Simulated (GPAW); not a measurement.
## Angle-resolved view of the (100) face of fcc Sr (6-atom slab)

Aim: the bands that angle-resolved photoemission would see on the (100) face of fcc Sr (6-atom slab), and the vacuum level.

Calculated with GPAW 26.7.0; DFT, PBEsol, PAW datasets of GPAW, plane waves, scalar-relativistic.

## (1) The structure

The structure is cubic, space group Fm-3m (No. 225). Conventional cell: a = 6.085 Å, b = 6.085 Å, c = 6.085 Å, α = 90.00°, β = 90.00°, γ = 90.00°. Sr has 12 Sr at 4.30 Å nearest.

Structure file:

```cif
data_structure
_symmetry_space_group_name_H-M 'P 1'
_symmetry_Int_Tables_number 1
_cell_length_a 4.3025
_cell_length_b 4.3025
_cell_length_c 4.3025
_cell_angle_alpha 60.000
_cell_angle_beta 60.000
_cell_angle_gamma 60.000
_cell_volume 56.32
loop_
_atom_site_label
_atom_site_type_symbol
_atom_site_fract_x
_atom_site_fract_y
_atom_site_fract_z
_atom_site_occupancy
Sr1 Sr 0.00000 0.00000 0.00000 1
```

## (2) The crystal that the slab is cut from

The crystal itself, as given and without relaxation, is the reference for what the surface changes.

run.py reads:

```python
import json
import numpy as np
from ase import Atoms
from ase.parallel import paropen
from gpaw import GPAW, PW, FermiDirac, Mixer, MixerDif, setup_paths

setup_paths.insert(0, '.')
atoms = Atoms(['Sr'],
              cell=[[0.0, 3.04235, 3.04235], [3.04235, 0.0, 3.04235], [3.04235, 3.04235, 0.0]],
              scaled_positions=[[0.0, 0.0, 0.0]],
              pbc=(True, True, True))
params = dict(mode=PW(420),
              xc='PBEsol',
              kpts={'size': (6, 6, 6), 'gamma': True},
              occupations=FermiDirac(0.05),
              nbands=-4,
              maxiter=200,
              txt='gs.txt')
atoms.calc = calc = GPAW(**params)
atoms.get_potential_energy()
ef = calc.get_fermi_level()
nk, ns = len(calc.get_ibz_k_points()), calc.get_number_of_spins()
out = dict(free=atoms.get_potential_energy(force_consistent=True), ef=ef, nel=calc.get_number_of_electrons(), cell=atoms.cell[:], frac=atoms.get_scaled_positions(wrap=False),
           eig=[[calc.get_eigenvalues(k, s) for k in range(nk)] for s in range(ns)], forces=atoms.get_forces(apply_constraint=False))
with paropen('out.json', 'w') as f:
    json.dump(out, f, default=lambda a: a.tolist())
```

The run is started by

```bash
gpaw-setup -f PBEsol Sr > setup.log
OMP_NUM_THREADS=1 mpirun -n 4 gpaw python run.py > run.log
```

Then come: relaxation; bands by layer; other settings: width = 0.1. Settings of the main run: cutoff 420 eV, 12×12×1 k-mesh, Fermi-Dirac occupations, smearing width 0.05 eV, gpaw pw, DOS method Gaussian, spectral half width 0.2 eV, supercell matrix ([1, 0, 0], [0, 1, 0], [0, 0, 1]), weights of the smooth orbitals' Fourier coefficients, renormalised.

What does the calculation give for the work function and states held at the top?

The Fermi level of the (100) face of fcc Sr (6-atom slab) lies 2.53 eV below the vacuum. 3 levels of weight over 0.3 between −3.0 and 1.9 eV at the labelled points keep to the outer layers (over 36 % in the top region, under 6 % in the middle), as surface states do (in so thin a slab a quantum-well level with a node in the middle can look the same); of these the nearest to the zero is at 0.47 eV (Γ), an empty state that only inverse or two-photon photoemission would see. Small or evenly spaced maxima in the DOS and spectra can be ripples of the k-mesh or the slab's few quantum-well levels.

- work function: 2.53 eV
- states held at the top: 0.47 eV at Γ (42 % on each face); 0.49 eV at Γ (42 % on each face); 1.79 eV at (½,0) (49 % on each face)

Wall times in the study that this comes from, which may hold more runs than are used here (GPAW, PBEsol, Sr, cutoff 420 eV), all on 4 MPI ranks of Intel Xeon Platinum 8488C (Sapphire Rapids), shared host:

| run | atoms | k-mesh | wall time |
| --- | --- | --- | --- |
| SCF | 1 | 6×6×6 | 6.3 s |
| relaxation | 6 | 10×10×1 | 12 min |
| SCF and bands | 6 | 12×12×1 | 7.3 min |
| SCF (altered settings) | 6 | 12×12×1 | 5.3 min |

[Logs are printed without paths, hosts, clocks, repeated set-up lines and the standing remarks that a program may print on its own settings, such as how far it seeks lower states.]

[Hosts, paths, dates, database ids (printed as entryN), source tags and the programs' standing remarks are cut or masked in the printed files.]

[Maps of the electrostatic potential energy from the unnamed code leave out the sawtooth potential of an applied field or a dipole correction, so their vacuum need not be flat; work functions include it.]
